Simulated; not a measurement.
# EuFe2P2: parallel and opposed starts, part 2 of 2

Does EuFe2P2 prefer parallel or opposed moments?

Plane-wave spin-polarised DFT; first run at LDA with U = 6 eV on Eu f; each input names its own settings.

So far, largest site moment (μB): step 2 (run 1 (ferro +++)) 6.87.

### 3. Run 2 (antiferro q=(1/2,1/2,1/2) +−+−−+)

Level of this step: LDA with U = 6 eV on Eu f; plane-wave spin-polarised DFT, collinear, default PAW files, self-consistent single point.

Wavevectors q are in fractions of the reciprocal vectors of the first cell as typed.

Opposed moments come next; the k mesh has the same density, so that energies compare.

This order needs a doubled cell of 10 atoms.

input.yaml reads:

```yaml
crystal:
  lattice:
    - [-3.7759723252, 3.7759723252, 10.8022929976]
    - [0.0, 0.0, 10.8022929976]
    - [0.0, 3.7759723252, 0.0]
  atoms:
    - { symbol: Eu, position: [0.0, 0.0, 0.0], spin: 7.0 }
    - { symbol: Eu, position: [0.5, 0.0, 0.0], spin: -7.0 }
    - { symbol: Fe, position: [0.0, 0.25, 0.5], spin: 2.8 }
    - { symbol: Fe, position: [0.5, 0.25, 0.5], spin: -2.8 }
    - { symbol: Fe, position: [0.5, 0.75, 0.5], spin: -2.8 }
    - { symbol: Fe, position: [0.0, 0.75, 0.5], spin: 2.8 }
    - { symbol: P, position: [0.0, 0.65069117, 0.0] }
    - { symbol: P, position: [0.5, 0.65069117, 0.0] }
    - { symbol: P, position: [0.0, 0.34930883, 0.0] }
    - { symbol: P, position: [0.5, 0.34930883, 0.0] }
magnetization:
  spin_polarized: true
kpoints:
  mp_grid: { grid: [7, 14, 14] }
hamiltonian:
  xc: lda
  hubbard: { sites: [{ species: Eu, l: f, u_eff: 6.0 }] }
scf:
  occupations: { method: fermi_dirac, width: 0.15 }
  lower_state_search: "off"
checkpoint:
  write: ground.run
  compress: false
  write_wavefunctions: false
  write_every: 100000
output:
  write_density: true
  write_potential: true
  elf: true
  volumetric_format: npy
```

Started as:

```sh
> dft run input.yaml --threads 4 --pin off --max-ram 8192MiB --backend cpu --events-out ev --progress --plain --runs-dir out
```

Numbers of over 12 decimals in the logs are rounded to 6 here.

Output:

```text
basis.fft_grid_basis auto: the FFT boxes are laid along the combinations [[1, -1, 0], [0, 1, 0], [0, 0, 1]] of the cell's own vectors, 5.340, 10.802 and 3.776 Å long. The dense box has 36×75×27 points. Along the cell's own vectors, as sized, it would have 81×75×27, 2.25 times as many. basis.fft_grid_basis: typed keeps the cell's own vectors: state it where this run's energies or levels are differenced outside the eng [...]
Eu: projections on atomic orbitals take those of the free atom [Kr 4d10] 4f7 5s2 5p6 5d0 6s2, of charge +0.00 (hamiltonian.pseudopotentials.projection_atoms); the dataset's partial waves leave at most 1.0e-3 of an orbital's norm unspanned inside its sphere
Fe: projections on atomic orbitals take those of the free atom [Ne] 3s2 3p6 3d6 4s2, of charge +0.00 (hamiltonian.pseudopotentials.projection_atoms); the dataset's partial waves leave at most 1.1e-6 of an orbital's norm unspanned inside its sphere
P: projections on atomic orbitals take those of the free atom [Ne] 3s2 3p3, of charge +0.00 (hamiltonian.pseudopotentials.projection_atoms); the dataset's partial waves leave at most 1.0e-7 of an orbital's norm unspanned inside its sphere
band count auto-derived: 87, from the close of a first SCF at 86 (N_el = 118.0; filled up to band 59; 86 by the electrons, moments and atoms)
Engine: dft, aarch64-unknown-linux-gnu
Pseudopotentials: kind: paw
Pseudopotential: Eu, paw, valence charge 17, recommended cutoff 420 eV (normal), Eu.paw
Pseudopotential: Fe, paw, valence charge 16, recommended cutoff 420 eV (normal), Fe.paw
Pseudopotential: P, paw, valence charge 5, recommended cutoff 420 eV (normal), P.paw
Functional definition: SPW92
  exchange = slater_x
  correlation = pw_c
Crystal: 10 atoms, lattice volume = 154.019 Å³
Basis set: ecut = 420 eV, 2965 PW (Γ), FFT grids on a1−a2, a2, a3
Bands: 86, of which v1, the nominal top of the filled ones, is band 59 counted from 1 (58 counted from 0)
Symmetry: 8 space group operations
Space group: Pmmm (ITA 47), of the structure as read, at distance tolerance 5.4e-5 Å
Magnetic group: BNS 47.256 (UNI 354), of the structure as read, at distance tolerance 5.4e-5 Å
k-points: 256 of 1372
Non-local potential: Eu, projectors of the file, l = 0: 3, l = 1: 2, l = 2: 2, l = 3: 3
Non-local potential: Fe, projectors of the file, l = 0: 3, l = 1: 2, l = 2: 3, l = 3: 1
Non-local potential: P, projectors of the file, l = 0: 2, l = 1: 2, l = 2: 2
PAW form: soft (Blöchl's): semilocal exchange-correlation on the pseudo side does not see the compensation charge
PAW frozen core: Eu, regenerated for the run's functional, and the local potential with it (the file was generated under x = pbe(κ = 0.804, μ = 0.219515), c = pbe(β = 0.066725))
[...]
Free energy (F): -37724.972016 eV
Harris-Foulkes:  -37724.972016 eV  (|F-HF|=3.20e-10)
Internal energy: -37724.551383 eV  (E = F + TS)
E sigma→0 (E₀):  -37724.761699 eV
Entropy (-TS):   -0.420633 eV (-42.063 meV/atom)
Fermi energy:    14.361149 eV
--- Per-component energies (eV) ---
  E_band       = -872.415571
  E_kinetic    = 2441.455140
  E_local      = -15667.710587  (includes V_loc(G=0)·N_el)
  E_nonlocal   = 1978.302215
  E_hartree    = 6687.031418
  E_xc         = -1081.835069
  E_vxc        = -1277.387781  (∫ρ·V_xc dr)
  E_hubbard    = 0.516666  (on-site DFT+U / exact-exchange correction)
  E_vhub       = -40.661669  (the Hubbard potential's part of the band-sum identity)
  E_paw        = -19759.546310  (= ΣΔE_a)
  E_vpaw       = -1680.478888  (= ΣTr[D̂ρ^β])
  E_aug_tail   = 0.003543  (compensation charges beyond the density's cutoff)
  E_ewald      = -12327.113724
  E_core_change = 4.345325  (= ΣΔE_core)
  E_smearing   = -0.420633  (= −TS)
  E_closure    = 0.000000  (closes the sum)
  Σ components = -37724.972016   (vs F -37724.972016, Δ=0.00e0)
--- Band table (eV; the first three rows and the last of 512) ---
  k-point 0 ↑: bands = [... 55 lower, 14.1464, 14.1464, 14.4908, 14.4908, 14.7327, 14.9096, 14.9096, 15.4006, ... 23 higher]
  k-point 1 ↑: bands = [... 55 lower, 14.0522, 14.0630, 14.2601, 14.7471, 14.7929, 14.9831, 15.0610, 15.3476, ... 23 higher]
  k-point 2 ↑: bands = [... 55 lower, 13.8145, 13.8625, 13.9365, 14.7705, 15.1041, 15.1931, 15.2014, 15.2419, ... 23 higher]
  k-point 255 ↓: bands = [... 55 lower, 13.1066, 13.2584, 13.9543, 14.0633, 14.7985, 15.1138, 15.3864, 15.6142, ... 23 higher]
Bands: 87, of which v1, the nominal top of the filled ones, is band 59 counted from 1 (58 counted from 0)
Initial density: handed on by an earlier stage of this run
Starting moments: Σ|m| = 25.2 μB on 6 of 10 sites; this step starts from the density that it was given
the translation (0.5, 0, 0) carries every atom to within crystal.symmetry.tolerance of an atom of its element with the starting moment reversed, but both spin channels are solved: the dense FFT box has an odd point count along it
iter 1 solved again at ethr=5.53e-7 eV; its pass at ethr=3.10e-3 eV (dr2=6.53e-4 eV) is discarded
SCF iter   1: F=—  HF=-37724.972038 eV  |F-HF|=—  |Δ(HF+E_count)|=         —  Δρ=8.42e-7 (↑6.43e-7 ↓8.42e-7)  dr2=2.17e-9  dr2_m=2.21e-10  M=0.000 μB ∫|m|=14.250 μB  β_m=0.30  ethr=5.53e-7  ⟨swp⟩=3.8  Hψ=315690  notcnv=0
eigensolver tolerance schedule: the retry pair's looser diagonalisation over-reported the residual by 300428.77 of it (diagonalisation noise at an unbounded share of the residual, at the tolerance the schedule requests for it); recorded, not acted on — ethr = c·dr2/N_el stays at c = 1.0e-1
preconditioner: auto → Kerker (q_TF=auto, 2.610 Å⁻¹)  [metal: Δε(μ)=0.010 eV  Ē_g=10.475 eV  σ=0.150 eV  W_gap=0.02  n_scr=48 (ndim 8)  ℏωp=27.1 eV  f_vac=0.000  D(μ)=5.34/eV (n_scr^D=48)]
spin=Collinear: Kerker preconditioning applied to the charge; magnetization (m = ρ↑ − ρ↓) channel mixes plain (no charge-response kernel on spin).
[key lines of the parts left out:]
SCF converged after 24 iterations
Magnetization: 0.0000 μB (59.0000 up, 59.0000 down)
```

It took 5 min on 4 threads of Arm Neoverse V2, shared host; peak memory 5.1 GiB.

The run was cut off at the time limit after its SCF loop had closed; no result of it is taken.

### 4. Run 3 (antiferro q=(0,1/2,0) +−+−−+)

The density is converged from the given moments; the state reached depends on that start.

This order needs a doubled cell of 10 atoms.

input.yaml, the sections that differ from step 3:

```yaml
crystal:
  lattice:
    - [-1.8879861626, 1.8879861626, 5.4011464988]
    - [3.7759723252, -3.7759723252, 10.8022929976]
    - [1.8879861626, 1.8879861626, -5.4011464988]
  atoms:
    - { symbol: Eu, position: [0.0, 0.0, 0.0], spin: 7.0 }
    - { symbol: Eu, position: [0.0, 0.5, 0.0], spin: -7.0 }
    - { symbol: Fe, position: [0.75, 0.125, 0.5], spin: 2.8 }
    - { symbol: Fe, position: [0.75, 0.625, 0.5], spin: -2.8 }
    - { symbol: Fe, position: [0.25, 0.375, 0.5], spin: -2.8 }
    - { symbol: Fe, position: [0.25, 0.875, 0.5], spin: 2.8 }
    - { symbol: P, position: [0.65069117, 0.325345585, 0.0] }
    - { symbol: P, position: [0.65069117, 0.825345585, 0.0] }
    - { symbol: P, position: [0.34930883, 0.174654415, 0.0] }
    - { symbol: P, position: [0.34930883, 0.674654415, 0.0] }
kpoints:
  mp_grid: { grid: [14, 7, 14] }
# magnetization, hamiltonian, scf, checkpoint: as in step 3
# output: removed
```

Output:

```text
[...]
Crystal: 10 atoms, lattice volume = 154.019 Å³
Basis set: ecut = 420 eV, 2999 PW (Γ), FFT grids on a1+a3, a2+2a3, a3
Bands: 86, of which v1, the nominal top of the filled ones, is band 59 counted from 1 (58 counted from 0)
Symmetry: 4 space group operations
[...]
k-points: 372 of 1372
[...]
Starting moments: Σ|m| = 25.2 μB on 6 of 10 sites
[...]
k-point 1 ↑: bands = [... 55 lower, 13.7022, 13.8526, 14.0541, 14.0656, 14.7551, 14.9843, 15.2972, 15.4859, ... 24 higher]
  k-point 2 ↑: bands = [... 55 lower, 13.6765, 13.8143, 13.8634, 13.8784, 14.7655, 15.0654, 15.1058, 15.3613, ... 24 higher]
  k-point 371 ↓: bands = [... 55 lower, 13.6278, 13.9085, 14.4505, 14.6979, 15.3229, 15.3965, 15.4357, 15.6820, ... 24 higher]
Occupation matrices written to <dir>
[key lines of the parts left out:]
SCF converged after 25 iterations (22 of them on 86 bands)
Magnetization: 0.0000 μB (59.0000 up, 59.0000 down)
Free energy (F): -37724.962496 eV
Fermi energy:    14.363990 eV
```

The job ended after 4.1 min (4 threads; peak memory 6.4 GiB; 16 min of CPU time).

Site moment by atom:

```tsv
atom	site moment (μB)
Eu1	6.86
Eu2	-6.86
Fe3	-0.01
Fe4	0.01
Fe5	0.01
Fe6	-0.01
P7	0.00
P8	0.00
P9	0.00
P10	0.00
```

The run ends antiferromagnetic, with moments up to 6.86 μB; some typed moments fell under 0.15 μB, 1.68 meV an atom above the first run in free energy.

### 5. Start 4: antiferro q=(0,1/2,0) +−−++−

The cell is doubled to 10 atoms to hold this order.

input.yaml, the sections that differ from step 4:

```yaml
crystal:
  lattice:
    - [-1.8879861626, 1.8879861626, 5.4011464988]
    - [3.7759723252, -3.7759723252, 10.8022929976]
    - [1.8879861626, 1.8879861626, -5.4011464988]
  atoms:
    - { symbol: Eu, position: [0.0, 0.0, 0.0], spin: 7.0 }
    - { symbol: Eu, position: [0.0, 0.5, 0.0], spin: -7.0 }
    - { symbol: Fe, position: [0.75, 0.125, 0.5], spin: -2.8 }
    - { symbol: Fe, position: [0.75, 0.625, 0.5], spin: 2.8 }
    - { symbol: Fe, position: [0.25, 0.375, 0.5], spin: 2.8 }
    - { symbol: Fe, position: [0.25, 0.875, 0.5], spin: -2.8 }
    - { symbol: P, position: [0.65069117, 0.325345585, 0.0] }
    - { symbol: P, position: [0.65069117, 0.825345585, 0.0] }
    - { symbol: P, position: [0.34930883, 0.174654415, 0.0] }
    - { symbol: P, position: [0.34930883, 0.674654415, 0.0] }
# magnetization, kpoints, hamiltonian, scf, checkpoint: as in step 4
```

Output:

```text
[...]
Crystal: 10 atoms, lattice volume = 154.019 Å³
Basis set: ecut = 420 eV, 2999 PW (Γ), FFT grids on a1+a3, a2+2a3, a3
Bands: 86, of which v1, the nominal top of the filled ones, is band 59 counted from 1 (58 counted from 0)
Symmetry: 4 space group operations
[...]
k-points: 372 of 1372
[...]
Starting moments: Σ|m| = 25.2 μB on 6 of 10 sites
[...]
k-point 1 ↑: bands = [... 55 lower, 13.7022, 13.8526, 14.0541, 14.0656, 14.7551, 14.9843, 15.2972, 15.4859, ... 24 higher]
  k-point 2 ↑: bands = [... 55 lower, 13.6765, 13.8143, 13.8634, 13.8784, 14.7655, 15.0654, 15.1058, 15.3613, ... 24 higher]
  k-point 371 ↓: bands = [... 55 lower, 13.6278, 13.9085, 14.4505, 14.6979, 15.3229, 15.3965, 15.4357, 15.6820, ... 24 higher]
Occupation matrices written to <dir>
[key lines of the parts left out:]
SCF converged after 24 iterations (21 of them on 86 bands)
Magnetization: 0.0000 μB (59.0000 up, 59.0000 down)
Free energy (F): -37724.962496 eV
Fermi energy:    14.363987 eV
```

Elapsed: 4.1 min, on 4 threads; peak memory 6.4 GiB.

The run ends antiferromagnetic, with moments up to 6.86 μB; some typed moments fell under 0.15 μB, 1.68 meV an atom above the first run in free energy.

### 6. Ranking

Lowest of the starts tried; no proof of the ground state; magnetic atoms are those with over 0.25 μB in the lowest state with moments; «order kept» is no where a typed moment turned over or fell under 0.15 μB. Ranking, by row:

```tsv
typed order	final state	order kept	energy over the lowest (meV an atom)	energy (meV a magnetic atom)	largest moment (μB)	net moment (μB a cell)	atoms
ferro +++	ferromagnetic	no	0	0	6.87	6.978	5
antiferro q=(0,1/2,0) +--++-	antiferromagnetic	no	1.678	8.388	6.857	0	10
antiferro q=(0,1/2,0) +-+--+	antiferromagnetic	no	1.678	8.388	6.857	0	10
```

### 7. What came out

- lowest state found: ferromagnetic (typed ferro +++)
- largest site moment in that state: 6.87 μB
- net moment a cell in that state: 6.98 μB
- next state: antiferromagnetic, 8.39 meV a magnetic atom higher

What this shows: Of the runs that finished, the ferromagnetic state from the start «ferro +++» lies lowest, with moments up to 6.87 μB, 8.4 meV a magnetic atom below the next, an antiferromagnetic state. Not in the ranking, since the run did not finish: «antiferro q=(1/2,1/2,1/2) +−+−−+».

What this leaves open: Only free energies at a smearing of 0.15 eV are compared; with states at the Fermi level the differences shift at zero width. Only 2 distinct collinear end states were compared; further patterns, canted and longer-period orders are not in the ranking. The cell is a computed entry of a database, at its computed volume; whether it is the phase that this substance takes at low temperature was not checked, so the results belong to this structure alone. The program's own search for lower states was off in the run that this rests on. The 4f shell is half filled, so it carries no orbital moment to first order.

[Logs and program files are shortened in this print: banners, set-up blocks, solver, clock and traceback lines can be left out without a mark of their own.]

[Logs are printed without paths, hosts, clocks, repeated set-up lines and the standing remarks that a program may print on its own settings, such as how far it seeks lower states.]

[Hosts, paths, dates, database ids (printed as entryN), source tags and the programs' standing remarks are cut or masked in the printed files.]

[Where a cell is said to come from a database of computed structures, the database is the Materials Project.]
